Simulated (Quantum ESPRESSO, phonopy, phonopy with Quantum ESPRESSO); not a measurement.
```cif
data_gaas
_symmetry_space_group_name_H-M 'F-43m'
_symmetry_Int_Tables_number 216
_cell_length_a 5.6122
_cell_length_b 5.6122
_cell_length_c 5.6122
_cell_angle_alpha 90.000
_cell_angle_beta 90.000
_cell_angle_gamma 90.000
_cell_volume 176.76
loop_
_atom_site_label
_atom_site_type_symbol
_atom_site_symmetry_multiplicity
_atom_site_Wyckoff_symbol
_atom_site_fract_x
_atom_site_fract_y
_atom_site_fract_z
_atom_site_occupancy
Ga1 Ga 4 a 0.00000 0.00000 0.00000 1
As1 As 4 d 0.25000 0.25000 0.75000 1
_calc_subject 'GaAs (F-43m): a volume series of phonon spectra'
_calc_method 'DFT LDA, scalar-relativistic, plane waves, GBRV ultrasoft pseudopotentials'
_calc_program 'Quantum ESPRESSO 7.5, phonopy with Quantum ESPRESSO 4.10.0 / 7.5 and phonopy 4.10.0'
_calc_settings_of_one_run 'cutoff 34 Ry, 8×8×8 k-mesh, Gaussian occupations, smearing width 0.002 Ry, 2×2×2 supercell, supercell k mesh 4×4×4, displacement 0.02 Å'
_calc_notes 'The printed pressures lie 0.11 GPa below −dE/dV of the same runs on average, in a series that spans 5.7 GPa: energy and stress disagree, as they do when the basis is incomplete, so the pressures are not converged. The gap is near zero in part of this series and the runs use smearing, so partly filled states at the band edge can make or hide a soft mode on these k-meshes; denser meshes were not tried.'
_calc_volume_expansion_coefficient_at_300_k '14.72 1e-6/K'
_calc_isothermal_bulk_modulus_at_300_k '69.99 GPa'
_calc_c_p_at_300_k '23.25 J/mol-atom/K'
_calc_grueneisen_parameter_at_300_k '0.595'
_calc_mean_mode_grueneisen_parameter_at_300_k '0.593'
```

Wall times in the study that this comes from, which may hold more runs than are used here (Quantum ESPRESSO's pw.x, LDA, GaAs, cutoff 34 Ry), on shared hosts:

| run | atoms | k-mesh | supercell | hardware | runs | wall time |
| --- | --- | --- | --- | --- | --- | --- |
| SCF | 2 | 6×6×6 | – | 4 MPI ranks of Arm Neoverse V2 | 1 | 2.6 s |
| cell relaxation | 2 | 12×12×12 | – | 4 MPI ranks of Arm Neoverse V2 | 1 | 29 s |
| SCF | 2 | 12×12×12 | – | 4 MPI ranks of Arm Neoverse V2 | 6 | 7.9 to 9.3 s each |
| SCF | 16 in the unit cell | 4×4×4 | 2×2×2 | 2 MPI ranks of Arm Neoverse V2 | 4 | 9.1 to 9.8 min each |
| SCF | 16 in the unit cell | 6×6×6 | 2×2×2 | 2 MPI ranks of Arm Neoverse V2 | 2 | 28 min each |
| SCF | 16 in the unit cell | 3×3×3 | 2×2×2 | 2 MPI ranks of Arm Neoverse V2 | 1 | 4.2 min |

[Logs are printed without paths, hosts, clocks, repeated set-up lines and the standing remarks that a program may print on its own settings, such as how far it seeks lower states.]

[Hosts, paths, dates, database ids (printed as entryN), source tags and the programs' standing remarks are cut or masked in the printed files.]

[A step with changed settings may run another functional than the one named; its input shows which.]
